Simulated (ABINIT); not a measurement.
**Beyond one shot: LiBr (Fm-3m)**

Wanted: G0W0 and self-consistent gaps of LiBr (Fm-3m), with the cost of the cycles.

Method: PBE and many-body steps on it, plane waves, in ABINIT 10.8.3.

Most raw output is cut from this account.

## (1) The starting structure

The structure is cubic, space group Fm-3m (No. 225). Conventional cell: a = 5.501 Å, b = 5.501 Å, c = 5.501 Å, α = 90.00°, β = 90.00°, γ = 90.00°. Nearest to Li lie 6 Br at 2.75 Å. Nearest to Br lie 6 Li at 2.75 Å. Farther neighbours and most contacts between anions are not listed.

The cell and positions come from the Crystallography Open Database and are kept as given unless a step says otherwise.

## (2) Empty states on the mesh, 4×4×4 mesh, 149 bands

This step: ABINIT 10.8.3; DFT, PBE, plane waves, norm-conserving pseudopotentials.

The sums over transitions need many empty states on a uniform mesh; this step solves for them.

File run.abi:

```
acell 3*1.0 Angstrom
rprim 
  0.000000000000 2.750650000000 2.750650000000
  2.750650000000 0.000000000000 2.750650000000
  2.750650000000 2.750650000000 0.000000000000
ntypat 2
znucl 3 35
natom 2
typat 1 2
xred 
  0.000000000000 0.000000000000 0.000000000000
  0.500000000000 0.500000000000 0.500000000000
pp_dirpath "pseudos"
pseudos "Li.upf, Br.upf"
ecut 33
ngkpt 4 4 4
nshiftk 1
shiftk 0 0 0
kptopt 1
chksymbreak 0
irdden 1
istwfk *1
nband 149
prtvol 0
optdriver 6
gwr_task "HDIAGO"
paral_kgb 0
occopt 1
indata_prefix "in"
outdata_prefix "out"
tmpdata_prefix "tmp"
```

Run with:

```console
> OMP_NUM_THREADS=1 mpirun -n 4 abinit run.abi > log
```

Run time: 33 s. Hardware: 4 MPI ranks of Intel Xeon Platinum 8259CL at 2.50GHz (Skylake/Cascade Lake), shared host; peak memory 1.7 GiB.

This step gave:

```yaml
gap: 4.938 eV
k_of_the_valence_top: 0, 0, 0
k_of_the_conduction_bottom: 0, 0, 0
least_direct_gap: 4.938 eV
k_points_computed: 8
lowest_point_of_the_top_converged_band_above_the_valence_top: 119.2589 eV
```

On this mesh the gap is 4.938 eV.

The density comes from a self-consistent run that is not shown.

## (3) Screening, 4×4×4 mesh, 141 bands, screening to 190.5 eV

The RPA dielectric matrix is built and inverted for each q.

This step: RPA screening on PBE, plane waves, norm-conserving pseudopotentials.

Edit run.abi of step 2 so:

```diff
@@ -20,10 +20,11 @@
 chksymbreak 0
-irdden 1
 istwfk *1
-nband 149
-prtvol 0
-optdriver 6
-gwr_task "HDIAGO"
-paral_kgb 0
 occopt 1
+irdwfk 1
+optdriver 3
+nband 141
+ecuteps 7
+inclvkb 2
+awtr 1
+symchi 1
 indata_prefix "in"
```

Wall time 24 s (4 MPI ranks); peak memory 0.79 GiB; 94 s of CPU time.

This step gave:

```
ε∞ with local fields, on this mesh, along the program's q direction : 3.340
the same without local fields                                       : 3.952
plasma frequency                                                    : 18.20 eV
plane waves in the screening matrix                                 : 259
```

Local fields lower ε∞ by 15 %. On a Γ-centred mesh this coarse the value itself is usually too large, while a short band sum pulls it down.

## (4) G0W0

The self-energy is evaluated for the states that the input lists, and the levels follow from it, in one-shot runs by the linearised quasiparticle equation.

This step: G0W0 on PBE, plane waves, norm-conserving pseudopotentials.

Edit run.abi of step 3 so:

```diff
@@ -23,8 +23,15 @@
 irdwfk 1
-optdriver 3
+optdriver 4
 nband 141
+gwcalctyp 0
+ecutsigx 33
+symsigma 1
+nkptgw 1
+kptgw 
+  0.0000000000 0.0000000000 0.0000000000
+bdgw 
+  3 9
 ecuteps 7
-inclvkb 2
-awtr 1
-symchi 1
+irdscr 1
+ppmodel 1
 indata_prefix "in"
```

Elapsed: 12 s, on 4 MPI ranks; peak memory 0.79 GiB; 46 s of CPU time.

This step gave:

```
G0W0 gap on the points computed              : 7.073 eV
starting gap on the mesh                     : 4.938 eV
k of the valence top                         : 0, 0, 0
k of the conduction bottom                   : 0, 0, 0
Z at the valence top                         : 0.805
Z at the conduction bottom                   : 0.839
least direct G0W0 gap on the computed points : 7.073 eV
```

The gap on the mesh goes from 4.94 eV to 7.07 eV, a correction of +2.13 eV.

## (5) QSGW, cycle 1

This step: QSGW on PBE, plane waves, norm-conserving pseudopotentials.

Edit run.abi of step 4 so:

```diff
@@ -25,10 +25,24 @@
 nband 141
-gwcalctyp 0
+gwcalctyp 28
 ecutsigx 33
-symsigma 1
-nkptgw 1
+symsigma 0
+nkptgw 8
 kptgw 
   0.0000000000 0.0000000000 0.0000000000
+  0.2500000000 0.0000000000 0.0000000000
+  0.5000000000 0.0000000000 0.0000000000
+  0.2500000000 0.2500000000 0.0000000000
+  0.5000000000 0.2500000000 0.0000000000
+  -0.2500000000 0.2500000000 0.0000000000
+  0.5000000000 0.5000000000 0.0000000000
+  -0.2500000000 0.5000000000 0.2500000000
 bdgw 
-  3 9
+  1 15
+  1 15
+  1 15
+  1 15
+  1 15
+  1 15
+  1 15
+  1 15
 ecuteps 7
@@ -36,2 +50,3 @@
 ppmodel 1
+rhoqpmix 0.3
 indata_prefix "in"
```

Run time: 7.9 min. Hardware: 4 MPI ranks; peak memory 1.2 GiB; 32 min of CPU time.

Numbers from this step:

| Property | Result |
| --- | --- |
| quasiparticle gap on the mesh | 7.559 eV |
| gap of the density functional on the mesh | 4.938 eV |
| k of the valence top | 0, 0, 0 |
| k of the conduction bottom | 0, 0, 0 |
| Z at the valence top | 1 |
| Z at the conduction bottom | 1 |
| least direct quasiparticle gap on the computed points | 7.559 eV |

Against G0W0 in ABINIT (4×4×4 mesh, 141 bands, screening to 190.5 eV, Godby-Needs plasmon pole), the gap moves by +0.486 eV.

## (6) Screening, 4×4×4 mesh, 141 bands, screening to 190.5 eV

This step: RPA screening on PBE, plane waves, norm-conserving pseudopotentials.

File run.abi:

```
acell 3*1.0 Angstrom
rprim 
  0.000000000000 2.750650000000 2.750650000000
  2.750650000000 0.000000000000 2.750650000000
  2.750650000000 2.750650000000 0.000000000000
ntypat 2
znucl 3 35
natom 2
typat 1 2
xred 
  0.000000000000 0.000000000000 0.000000000000
  0.500000000000 0.500000000000 0.500000000000
pp_dirpath "pseudos"
pseudos "Li.upf, Br.upf"
ecut 33
ngkpt 4 4 4
nshiftk 1
shiftk 0 0 0
kptopt 1
chksymbreak 0
istwfk *1
occopt 1
irdwfk 1
optdriver 3
nband 141
ecuteps 7
inclvkb 2
awtr 1
symchi 1
gwcalctyp 28
mbpt_sciss 2.803 eV
nqptdm 1
qptdm 
  0 0 0
indata_prefix "in"
outdata_prefix "out"
tmpdata_prefix "tmp"
```

It took 5.2 s on 4 MPI ranks; peak memory 0.46 GiB.

Numbers from this step:

```
ε∞ with local fields, on this mesh, along the program's q direction : 2.793
the same without local fields                                       : 3.203
plasma frequency                                                    : 18.20 eV
plane waves in the screening matrix                                 : 259
```

This screening uses the functional's bands under a rigid shift, the mean opening of the cycle before.

## (7) Screening, 4×4×4 mesh, 141 bands, screening to 190.5 eV

This step: RPA screening on PBE from quasiparticle energies and orbitals, plane waves, norm-conserving pseudopotentials.

Edit run.abi of step 6 so:

```diff
@@ -29,7 +29,13 @@
 symchi 1
+irdqps 1
 gwcalctyp 28
-mbpt_sciss 2.803 eV
-nqptdm 1
+nqptdm 7
 qptdm 
-  0 0 0
+  0.2500000000 0.0000000000 0.0000000000
+  0.5000000000 0.0000000000 0.0000000000
+  0.2500000000 0.2500000000 0.0000000000
+  0.5000000000 0.2500000000 0.0000000000
+  -0.2500000000 0.2500000000 0.0000000000
+  0.5000000000 0.5000000000 0.0000000000
+  -0.2500000000 0.5000000000 0.2500000000
 indata_prefix "in"
```

File mrgscr.stdin:

```
2
merged
q0_SCR
out_SCR
1
```

Run with:

```console
> OMP_NUM_THREADS=1 mpirun -n 4 abinit run.abi > log; mrgscr < mrgscr.stdin
```

Wall time 22 s (4 MPI ranks); peak memory 0.77 GiB.

This step gave:

```yaml
plasma_frequency: 18.20 eV
plane_waves_in_the_screening_matrix: 259
```

This screening reads the quasiparticle levels of the cycle before.

## (8) QSGW, cycle 2

The corrected levels of the last cycle go back in.

This step: QSGW on PBE, plane waves, norm-conserving pseudopotentials.

Edit run.abi of step 7 so:

```diff
@@ -23,12 +23,10 @@
 irdwfk 1
-optdriver 3
+optdriver 4
 nband 141
-ecuteps 7
-inclvkb 2
-awtr 1
-symchi 1
-irdqps 1
 gwcalctyp 28
-nqptdm 7
-qptdm 
+ecutsigx 33
+symsigma 0
+nkptgw 8
+kptgw 
+  0.0000000000 0.0000000000 0.0000000000
   0.2500000000 0.0000000000 0.0000000000
@@ -40,2 +38,16 @@
   -0.2500000000 0.5000000000 0.2500000000
+bdgw 
+  1 15
+  1 15
+  1 15
+  1 15
+  1 15
+  1 15
+  1 15
+  1 15
+ecuteps 7
+irdscr 1
+ppmodel 1
+irdqps 1
+rhoqpmix 0.3
 indata_prefix "in"
```

Run with:

```console
> OMP_NUM_THREADS=1 mpirun -n 4 abinit run.abi > log
```

The job ended after 8 min (4 MPI ranks; peak memory 1.2 GiB).

Numbers from this step:

```
quasiparticle gap on the mesh                         : 7.939 eV
gap of the density functional on the mesh             : 4.938 eV
k of the valence top                                  : 0, 0, 0
k of the conduction bottom                            : 0, 0, 0
least direct quasiparticle gap on the computed points : 7.939 eV
```

Against the cycle before, the gap moves by +0.380 eV.

## (9) Screening, 4×4×4 mesh, 141 bands, screening to 190.5 eV

This step: RPA screening on PBE, plane waves, norm-conserving pseudopotentials.

File run.abi:

```
acell 3*1.0 Angstrom
rprim 
  0.000000000000 2.750650000000 2.750650000000
  2.750650000000 0.000000000000 2.750650000000
  2.750650000000 2.750650000000 0.000000000000
ntypat 2
znucl 3 35
natom 2
typat 1 2
xred 
  0.000000000000 0.000000000000 0.000000000000
  0.500000000000 0.500000000000 0.500000000000
pp_dirpath "pseudos"
pseudos "Li.upf, Br.upf"
ecut 33
ngkpt 4 4 4
nshiftk 1
shiftk 0 0 0
kptopt 1
chksymbreak 0
istwfk *1
occopt 1
irdwfk 1
optdriver 3
nband 141
ecuteps 7
inclvkb 2
awtr 1
symchi 1
gwcalctyp 28
mbpt_sciss 3.182 eV
nqptdm 1
qptdm 
  0 0 0
indata_prefix "in"
outdata_prefix "out"
tmpdata_prefix "tmp"
```

It took 5.2 s on 4 MPI ranks; peak memory 0.47 GiB; 19 s of CPU time.

Numbers from this step:

* ε∞ with local fields, on this mesh, along the program's q direction: 2.739
* the same without local fields: 3.131
* plasma frequency: 18.20 eV
* plane waves in the screening matrix: 259

This screening uses the functional's bands under a rigid shift, the mean opening of the cycle before.

## (10) Screening, 4×4×4 mesh, 141 bands, screening to 190.5 eV

This step: RPA screening on PBE from quasiparticle energies and orbitals, plane waves, norm-conserving pseudopotentials.

Edit run.abi of step 9 so:

```diff
@@ -29,7 +29,13 @@
 symchi 1
+irdqps 1
 gwcalctyp 28
-mbpt_sciss 3.182 eV
-nqptdm 1
+nqptdm 7
 qptdm 
-  0 0 0
+  0.2500000000 0.0000000000 0.0000000000
+  0.5000000000 0.0000000000 0.0000000000
+  0.2500000000 0.2500000000 0.0000000000
+  0.5000000000 0.2500000000 0.0000000000
+  -0.2500000000 0.2500000000 0.0000000000
+  0.5000000000 0.5000000000 0.0000000000
+  -0.2500000000 0.5000000000 0.2500000000
 indata_prefix "in"
```

mrgscr.stdin is that of step 7.

Run with:

```console
> OMP_NUM_THREADS=1 mpirun -n 4 abinit run.abi > log; mrgscr < mrgscr.stdin
```

Elapsed: 21 s, on 4 MPI ranks; peak memory 0.77 GiB.

This step gave:

| Quantity | Value |
| --- | --- |
| plasma frequency | 18.20 eV |
| plane waves in the screening matrix | 259 |

This screening reads the quasiparticle levels of the cycle before.

## (11) QSGW, cycle 3

This step: QSGW on PBE, plane waves, norm-conserving pseudopotentials.

Edit run.abi of step 10 so:

```diff
@@ -23,12 +23,10 @@
 irdwfk 1
-optdriver 3
+optdriver 4
 nband 141
-ecuteps 7
-inclvkb 2
-awtr 1
-symchi 1
-irdqps 1
 gwcalctyp 28
-nqptdm 7
-qptdm 
+ecutsigx 33
+symsigma 0
+nkptgw 8
+kptgw 
+  0.0000000000 0.0000000000 0.0000000000
   0.2500000000 0.0000000000 0.0000000000
@@ -40,2 +38,16 @@
   -0.2500000000 0.5000000000 0.2500000000
+bdgw 
+  1 15
+  1 15
+  1 15
+  1 15
+  1 15
+  1 15
+  1 15
+  1 15
+ecuteps 7
+irdscr 1
+ppmodel 1
+irdqps 1
+rhoqpmix 0.3
 indata_prefix "in"
```

Run with:

```console
> OMP_NUM_THREADS=1 mpirun -n 4 abinit run.abi > log
```

Wall time 7.6 min (4 MPI ranks); peak memory 1.2 GiB.

Numbers from this step:

```
quasiparticle gap on the mesh                         : 8.093 eV
gap of the density functional on the mesh             : 4.938 eV
k of the valence top                                  : 0, 0, 0
k of the conduction bottom                            : 0, 0, 0
least direct quasiparticle gap on the computed points : 8.093 eV
```

Against the cycle before, the gap moves by +0.154 eV.

## (12) Screening, 4×4×4 mesh, 141 bands, screening to 190.5 eV

This step: RPA screening on PBE, plane waves, norm-conserving pseudopotentials.

File run.abi:

```
acell 3*1.0 Angstrom
rprim 
  0.000000000000 2.750650000000 2.750650000000
  2.750650000000 0.000000000000 2.750650000000
  2.750650000000 2.750650000000 0.000000000000
ntypat 2
znucl 3 35
natom 2
typat 1 2
xred 
  0.000000000000 0.000000000000 0.000000000000
  0.500000000000 0.500000000000 0.500000000000
pp_dirpath "pseudos"
pseudos "Li.upf, Br.upf"
ecut 33
ngkpt 4 4 4
nshiftk 1
shiftk 0 0 0
kptopt 1
chksymbreak 0
istwfk *1
occopt 1
irdwfk 1
optdriver 3
nband 141
ecuteps 7
inclvkb 2
awtr 1
symchi 1
gwcalctyp 28
mbpt_sciss 3.332 eV
nqptdm 1
qptdm 
  0 0 0
indata_prefix "in"
outdata_prefix "out"
tmpdata_prefix "tmp"
```

Run time: 4.8 s. Hardware: 4 MPI ranks; peak memory 0.5 GiB.

This step gave:

- ε∞ with local fields, on this mesh, along the program's q direction: 2.719
- the same without local fields: 3.104
- plasma frequency: 18.20 eV
- plane waves in the screening matrix: 259

This screening uses the functional's bands under a rigid shift, the mean opening of the cycle before.

## (13) Screening, 4×4×4 mesh, 141 bands, screening to 190.5 eV

This step: RPA screening on PBE from quasiparticle energies and orbitals, plane waves, norm-conserving pseudopotentials.

Edit run.abi of step 12 so:

```diff
@@ -29,7 +29,13 @@
 symchi 1
+irdqps 1
 gwcalctyp 28
-mbpt_sciss 3.332 eV
-nqptdm 1
+nqptdm 7
 qptdm 
-  0 0 0
+  0.2500000000 0.0000000000 0.0000000000
+  0.5000000000 0.0000000000 0.0000000000
+  0.2500000000 0.2500000000 0.0000000000
+  0.5000000000 0.2500000000 0.0000000000
+  -0.2500000000 0.2500000000 0.0000000000
+  0.5000000000 0.5000000000 0.0000000000
+  -0.2500000000 0.5000000000 0.2500000000
 indata_prefix "in"
```

mrgscr.stdin is that of step 10.

Run with:

```console
> OMP_NUM_THREADS=1 mpirun -n 4 abinit run.abi > log; mrgscr < mrgscr.stdin
```

It took 20 s on 4 MPI ranks; peak memory 0.77 GiB; 80 s of CPU time.

This step gave:

```yaml
plasma_frequency: 18.20 eV
plane_waves_in_the_screening_matrix: 259
```

This screening reads the quasiparticle levels of the cycle before.

(Part 1 of 2 ends here.)

[Paths, hosts, dates, memory and timing lines, banners, echoed tables and standing remarks are left out of the program output.]

[Logs are printed without paths, hosts, clocks, repeated set-up lines and the standing remarks that a program may print on its own settings, such as how far it seeks lower states.]

[Runs of the session that timed out or met a known fault of the program may be left out.]

[Hosts, paths, dates, database ids (printed as entryN), source tags and the programs' standing remarks are cut or masked in the printed files.]

[G0W0 gaps are taken among the corrected bands and points alone; a level outside them can change the order at an edge.]

[Where the unnamed code stands beside ABINIT at settings called matched, ABINIT's density can come from a denser mesh and the files from another edition; pairs whose starting gaps differed by over 0.03 eV were left out, so agreement reads better than it is.]
